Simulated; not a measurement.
# H_i (antibonding, by C) (0) in a 54-atom cell of SiC (F-43m), part 2 of 2

Aim: the structure, spin and electronic states of H_i (antibonding, by C) in SiC (F-43m) with charge 0. The model is a cell of 54 host atoms with 1 H put in.

Plane-wave PAW DFT, r2SCAN; relaxation and single points of a defect supercell.

So far: The structure; Geometry, r2SCAN.

**3. Single point on the relaxed structure**

Level of this step: plane-wave PAW DFT, r2SCAN; single point of a neutral defect supercell on the structure relaxed with r2SCAN.

This run also reports how far each state near the gap is spread, and the spin density at the nuclei.

Contents of q0_M1.point/input.yaml:

```yaml
crystal:
  checkpoint: "../q0_M1.relax.run"
  host: checkpoint
basis:
  ecutwfc: 500
  xc_grid: 2
hamiltonian:
  xc: r2scan
kpoints:
  mp_grid: { grid: [2, 2, 2], shift: [0.5, 0.5, 0.5] }
magnetization:
  spin_polarized: true
  initial_magnetization: 1
  spin_locking: { lock_magnetization: hard }
scf:
  occupations: { method: fixed }
  max_iter: 100
output:
  forces: true
  eigenvalues: true
  charged_corrections:
    epsilon: 7.01
    static_epsilon: 10.34
    defect_position: [0.465256, 0.465256, 0.2709]
  eigenstates: { localisation: true }
  populations: true
  efg: {}
  band_densities: [{ bands: [v1, v1] }, { bands: [c1, c1] }]
  write_density: true
  write_potential: true
  volumetric_format: npy
  elf: true
checkpoint:
  read: "../q0_M1.relax.run"
  write: "../q0_M1.point.run"
  compress: false
  write_wavefunctions: false
  write_every: 100000
```

On the command line:

```sh
dft run input.yaml --threads 4 --pin off --max-ram 7536MiB --backend cpu --events-out ev --progress --plain --runs-dir out
```

Numbers of over 12 decimals in the logs are rounded to 6 here.

The program printed:

```text
[...]
crystal.checkpoint: the structure is that of <dir>, a `relax` run, at its step 9: its result, under r2scan at a charge of 0 e; 55 atoms read, 0 with a starting moment; crystal.structure_sha256 for this input is
[...]
Crystal: 55 atoms, lattice volume = 558.130 Å³
Basis set: ecut = 500 eV, 14163 PW (Γ), exchange–correlation on 144×144×144 points (8 copies of the dense FFT grid, shifted against one another)
Bands: 164, of which v1, the nominal top of the filled ones, is band 109 counted from 1 (108 counted from 0)
Symmetry: 1 space group operations
[...]
k-points: 4 of 8 (time reversal used)
[...]
Stability of the state it starts from, as read at its close in the collinear treatment: not read, because the mixer in use, unlike msr1, does not test its closes by its own steps (another_mixer); its run was given moments
Starting moments: Σ|m| = 1 μB on 55 of 55 sites; this step starts from the density that it was given
[...]
SCF iter   1: F=—  HF=-24078.870019 eV  |F-HF|=—  |Δ(HF+E_count)|=         —  Δρ=2.45e-7 (↑2.45e-7 ↓2.45e-7)  dr2=1.31e-9  dr2_τ=5.29e-12  dr2_m=1.05e-12  M=1.000 μB ∫|m|=1.039 μB  β_m=1.20  ethr=1.99e-12  ⟨swp⟩=3.2  Hψ=3064  notcnv=0
[...]
SCF iter   2: F=-24078.870019 eV  HF=-24078.870019 eV  |F-HF|=3.13e-10  |Δ(HF+E_count)|=  2.18e-10  Δρ=1.87e-7 (↑1.86e-7 ↓1.87e-7)  dr2=7.41e-10  dr2_τ=2.86e-12  dr2_m=6.77e-14  M=1.000 μB ∫|m|=1.039 μB  ethr=1.00e-12  ⟨swp⟩=6.0  Hψ=4846  notcnv=0
SCF 1 converged in 2 iterations: F = -24078.870019 eV  dr2 = 7.41e-10
[...]
this state was not tested for a lower state beside it, because the mixer in use, unlike msr1, does not test its closes by its own steps (another_mixer; see scf.mixing.algorithm and scf.lower_state_search)
SCF converged after 2 iterations
Magnetization: 1.0000 μB (109.0000 up, 108.0000 down)
Absolute magnetization: 1.0434 μB (∫|ρ↑−ρ↓|, with the PAW one-centre terms)
[...]
Per-site moments (μB) at R_I (Å): [(0.00366609, 0.777338), (-0.000409164, 0.776463), (0.00536897, 0.774885), [... 52 left out ...]
Free energy (F): -24078.870019 eV
[...]
Internal energy: -24078.870019 eV  (E = F + TS)
E sigma→0 (E₀):  -24078.870019 eV
Fermi energy:    11.736227 (↑ 11.940907, ↓ 9.291776) eV
[...]
--- Forces (eV/Å), atoms counted from 1 ---
  atom   1  Si     0.00106233     0.00099079    -0.00139441
  atom   2  C     -0.00170818    -0.00154704     0.00049775
  [... 23 atoms left out ...]
  atom  26  C      0.00121766     0.00160298     0.00110139
  atom  27  Si     0.00292004     0.00151453     0.00095774
  atom  28  C     -0.00180775    -0.00139922     0.01204054
  [... 3 atoms left out ...]
  atom  32  C     -0.00060422     0.00440530    -0.00160970
  atom  33  Si     0.00049801     0.00045835    -0.00247081
  [... 9 atoms left out ...]
  atom  43  Si    -0.00196752    -0.00221304    -0.00069250
  atom  44  C      0.00299780    -0.00064133    -0.00143847
  atom  45  Si     0.00124110    -0.00025451    -0.00116993
  [... 3 atoms left out ...]
  atom  49  Si    -0.00042068    -0.00078537     0.00176798
  [... 5 atoms left out ...]
  atom  55  H      0.00344491     0.00307180    -0.00867905
  max |Σ_I F_I| component: 3.21e-3 eV/Å
--- PAW observables at the nuclei: V_zz in 10²¹ V/m², potentials from the cell's mean, atoms counted from 1 ---
  [... 50 lines on atoms farther from the defect left out ...]
  atom  26  C  V_zz =    -0.063849   η = 0.6033   by run symmetry: allowed
            electrostatic potential = -418.609252 V   contact ρ = 864.701305 e/Å³   contact ρ_s (e/Å³): all electrons +0.191882, valence +0.179218
  atom  27  Si V_zz =    +1.829146   η = 0.0127   by run symmetry: allowed
[...]
atom  28  C  V_zz =    +2.042153   η = 0.5498   by run symmetry: allowed
[...]
atom  32  C  V_zz =    -0.212651   η = 0.6587   by run symmetry: allowed
[...]
atom  33  Si V_zz =    +5.833630   η = 0.3325   by run symmetry: allowed
[...]
atom  43  Si V_zz =    +0.403286   η = 0.6828   by run symmetry: allowed
[...]
atom  44  C  V_zz =    -0.212630   η = 0.6596   by run symmetry: allowed
[...]
atom  45  Si V_zz =    +5.836036   η = 0.3328   by run symmetry: allowed
[...]
atom  49  Si V_zz =    -0.590439   η = 0.9229   by run symmetry: allowed
[...]
atom  55  H  V_zz =    +1.884686   η = 0.3778   by run symmetry: allowed
[...]
--- Band table (eV; the first three rows and the last of 8) ---
[...]
[... further k-points left out ...]
--- Löwdin populations: 55 sites ---
  site symbol       q [e]    m [muB]
     0     Si      2.9019     0.0206
     1      C      5.0215     0.0021
  [... 23 atoms left out ...]
    25      C      5.0284     0.0121
    26     Si      2.9036     0.0307
    27      C      4.9442     0.0093
  [... 3 atoms left out ...]
    31      C      5.0222     0.0077
    32     Si      2.8749     0.0400
  [... 9 atoms left out ...]
    42     Si      2.9087     0.0221
    43      C      5.0222     0.0077
    44     Si      2.8748     0.0401
  [... 3 atoms left out ...]
    48     Si      2.9191     0.0256
  [... 5 atoms left out ...]
    54      H      0.7677     0.0260
  spilling = 0.010885 (of n_electrons = 217.000000)
--- Band densities, each state counted as filled ---
  window                                       electrons  max residual (eV)  cut levels
  bands: [v1, v1]                    1.000000 + 1.000000             4.9e-6           0
  bands: [c1, c1]                    1.000000 + 1.000000             4.2e-6           0
```

Elapsed: 49 s, on 4 threads of Intel Xeon Platinum 8375C at 2.90GHz (Ice Lake), shared host; peak memory 2.8 GiB; 3 min of CPU time.

States next to the filling edge at the first k-point, on the run's own zero (eigenstates.tsv). The participation number counts the atoms that a state is spread over, of 55; bands count from 0.

```csv
spin,band,energy (eV),occupation,participation,largest share on,share
down,102,8.535,1.00,37.7,C34,0.04
down,103,8.629,1.00,39.6,C2,0.04
down,104,8.714,1.00,40.9,C50,0.04
down,105,8.757,1.00,42.9,C2,0.03
down,106,9.241,1.00,37.3,C6,0.04
down,107,9.292,1.00,40.3,C6,0.03
down,108,12.102,0.00,42.1,H55,0.06
down,109,12.191,0.00,49.6,Si33,0.04
down,110,12.264,0.00,50.4,Si3,0.03
down,111,12.791,0.00,45.5,Si29,0.05
down,112,12.966,0.00,50.2,Si33,0.03
up,103,8.611,1.00,39.5,C2,0.04
up,104,8.705,1.00,40.9,C50,0.04
up,105,8.751,1.00,42.9,C2,0.03
up,106,9.232,1.00,37.2,C6,0.04
up,107,9.284,1.00,40.3,C6,0.03
up,108,11.941,1.00,39.1,H55,0.07
up,109,12.089,0.00,49.0,Si33,0.04
up,110,12.169,0.00,50.4,Si3,0.03
up,111,12.672,0.00,45.2,Si29,0.05
up,112,12.877,0.00,49.6,Si33,0.03
up,113,12.922,0.00,50.0,Si33,0.03
```

Valence electrons by atom (Löwdin), nearest atoms first, with the excess over far atoms of the same element, which can also hold differences between inequivalent host sites (the log counts sites from 0):

```csv
atom,distance from the centre (Å),electrons,excess
H55,0.48,0.768,-
C28,1.06,4.944,-0.079
Si27,1.90,2.904,0.002
Si45,1.97,2.875,-0.027
Si33,1.98,2.875,-0.027
C44,2.27,5.022,-0.001
C32,2.28,5.022,-0.001
C26,2.28,5.028,0.005
```

The atoms' spheres hold 0.17 of the 1 μB, none over 0.01 μB.

Contact couplings A = (2/3) μ0 ge μB gN μN ρs / (2S h), for each element's most abundant magnetic isotope:

```csv
atom,isotope,distance from the centre (Å),contact spin density (e/Å³),A (MHz)
H55,1H,0.48,0.0619,41.0
Si29,29Si,3.00,0.278,-36.6
C16,13C,3.31,0.202,33.7
C40,13C,3.31,0.202,33.7
C26,13C,2.28,0.192,32.0
C28,13C,1.06,0.168,28.0
C44,13C,2.27,0.165,27.4
C32,13C,2.28,0.164,27.4
Si45,29Si,1.97,0.185,-24.4
Si33,29Si,1.98,0.185,-24.4
```

Spin density in the ac plane at fractional y = 0.465, through the centre, with atoms of C and H within 0.45 Å of it.

Ten even steps from '0' (-0.13 × 1e-2 e/Å³) to '9' (1.67 × 1e-2 e/Å³), each cell a mean:
```
21000122210001123210001233
21000112211000123210001233
21000011111000112210000123
21000000111000001110000012
11100000011000000011000000
00110000011100000001100000
10111111110011111000111111
21111122111001122110011222
21100122211001122210001233
21000112211000122210000123
21000011110000112210000112
11000000011000001110000001
01000000002100000011000000
00100000003310000001100000
00011111112200011000111111
10011222221012222110122332
21001233321038754310012344
31000122221028976421001234
21000011111013554321000123
11000000111001122110000011
01000000111100000001100000
00000000012210000002210000
10011111011111111002321111
11011121110001122111111121
```
Columns run along a (9.2 Å), rows up along c (9.2 Å). Atoms in or near the plane, at fractional coordinates: C at (0.08, 0.08), C at (0.08, 0.42), C at (0.08, 0.75), C at (0.42, 0.08), C at (0.42, 0.41), C at (0.42, 0.75), C at (0.75, 0.08), C at (0.75, 0.42), C at (0.75, 0.75), H at (0.49, 0.28).

ELF in the ac plane at fractional y = 0.465, through the centre, with atoms of C and H within 0.45 Å of it. It is the smooth field of the valence electrons, not physical close to the nuclei.

Ten even steps from '_' (0.03) to '@' (0.92), each cell a mean:
```
++**********==::--**##******++--::==**********++----
------------::::------------::::----::::::----::::--
++--..______..==**++::..______::++**==::______..--++
%%##==..____..==##%%**--______::**####++::______--**
%%%%##==..__..==##%%##**--____::**##%%##++::____--**
##******++....==####**##**--..::**##****##++::..--**
%%****####++::==####****####--::++####**####**----**
%%%%####%%##==--**%%####%%%%**--==##%%####%%##++--++
++******##**==::==**##********--::==**********++----
--------------::------------::::--------------::::--
++--..______..--++++::..______::++**==::______..--++
%%##==..____..==##%%**--______::**####++::______--**
%%##**==..__..++##%%%%**--____::**##%%##++::____--**
##****##==....++####****++::__::**####**##++::..--**
%%****####==::==####++++**==::::++####**####++::--**
%%%%####%%##----**######%%%%==::==##%%####%%##++--++
++**********==::--++**##@@@@##--::==**********++----
------------::::--::::--**@@##--::::::--------::::--
++--..______..==**++::__..----::--++==::______..--++
%%##==..____..++####**::______..++####++::______--**
%%####==..__..==##%%##**--____::++######++::____--**
##****##==....==####**##**--..::**####**##++::..--**
%%****####==::==####****####--::++####**##%%**::--**
%%%%####%%##==--**%%####%%%%**--==##%%####%%##++--++
```
Columns run along a (9.2 Å), rows up along c (9.2 Å). Atoms in or near the plane, at fractional coordinates: C at (0.08, 0.08), C at (0.08, 0.42), C at (0.08, 0.75), C at (0.42, 0.08), C at (0.42, 0.41), C at (0.42, 0.75), C at (0.75, 0.08), C at (0.75, 0.42), C at (0.75, 0.75), H at (0.49, 0.28).

Electrostatic potential energy in the ac plane at fractional y = 0.465, through the centre, with atoms of C and H within 0.45 Å of it. With pseudopotentials it is smooth inside the atoms' cores, unlike the true potential.

Ten even steps from '0' (-31 eV) to '9' (13 eV), each cell a mean:
```
89889987789889887899899877
89999988789999987889999987
89999998889999998899999998
89999999989999999889999999
66899999866899999757999998
40279999720389999611599998
61038999850069999830289999
86458888885468888875488888
89889987789889887889899877
89999987789999987889999987
89999998889999998889999998
89999999989999999889999999
66799999866899999757999998
40279999720489999611699998
61048999840068999830289999
86458888884247888875588888
89889987888732788899899877
89999988889973688889999987
89999998889998888899999998
89999999989999999889999999
66899999866899999767999998
40279999720489999611699998
61048999840069999830289999
86458888885468888885578888
```
Columns run along a (9.2 Å; values clipped at the 3rd and 97th percentile), rows up along c (9.2 Å). Atoms in or near the plane, at fractional coordinates: C at (0.08, 0.08), C at (0.08, 0.42), C at (0.08, 0.75), C at (0.42, 0.08), C at (0.42, 0.41), C at (0.42, 0.75), C at (0.75, 0.08), C at (0.75, 0.42), C at (0.75, 0.75), H at (0.49, 0.28).

From the caveats of place-levels on the r2SCAN run of this state at a 2×2×2 shifted mesh, each cut to its opening words:

- charge 0 (1 μB): a band-filling correction moves a carrier to the host's band edge, which changes its energy by -0.210 eV
- charge 0 (1 μB): its alignment with the host at atomic sites is doubtful: the mean over the far sites moves by -0.0510 eV from their farther parts to their nearer, more than [...]
- charge 0 (1 μB): flagged: stability check not made

**4. Outcome**

```
charge                                                                 : 0
total moment                                                           : 1.00 μB, locked in the input
energy gained in the first finished relaxation of this state as set up : 2.59 eV, from the start as set up
largest displacement from the places given at the start                : 0.48 Å
neighbours of H55                                                      : C 1.13, Si 1.79, Si 1.79, C 2.17, C 2.17, Si 2.36 Å
states at the filling edge                                             : highest filled above lowest empty
```

**Reading.** At charge 0 the cell relaxes by 2.59 eV from its start (a figure that depends in part on that start) in its first finished relaxation; after the last one (r2SCAN) atoms stand up to 0.48 Å from the places given at the start. place-levels (r2SCAN) holds charge 0 at 1 μB, and puts (+1/0) at 1.80 eV (with band filling) (no change of the lowest state) and (0/−1) at 0.80 eV (with band filling) (no change of the lowest state) above the valence top, with a gap of 1.71 eV. The energy fell by 2.588 eV from the randomly displaced start; against the sites as typed, H55 ends farthest off, by 0.48 Å, once the mean shift is taken out. Under r2SCAN at a 2×2×2 shifted mesh, the highest filled level lies above the lowest empty one, over k-points or spin channels, which fixed occupations don't describe. Under r2SCAN at a 2×2×2 shifted mesh, the place-levels run that reads this state adds a band-filling term of -0.21 eV, which it does where it finds carriers beyond a band edge of the host. Under r2SCAN the spin or a carrier reads as spread out; as far as it is, those hyperfine couplings shrink as the cell grows and aren't those of a centre alone. Keep in mind: r2SCAN makes the gap too small and tends to spread out bound carriers.

[Logs are printed without paths, hosts, clocks, repeated set-up lines and the standing remarks that a program may print on its own settings, such as how far it seeks lower states.]

[Hosts, paths, dates, database ids (printed as entryN), source tags and the programs' standing remarks are cut or masked in the printed files.]

[A defect's name tells the site on which it was built; relaxed atoms can leave that site.]

[For some hosts the program warned that the k-mesh of the response run may be too coarse for force constants and the static dielectric constant; such warnings are not shown here.]
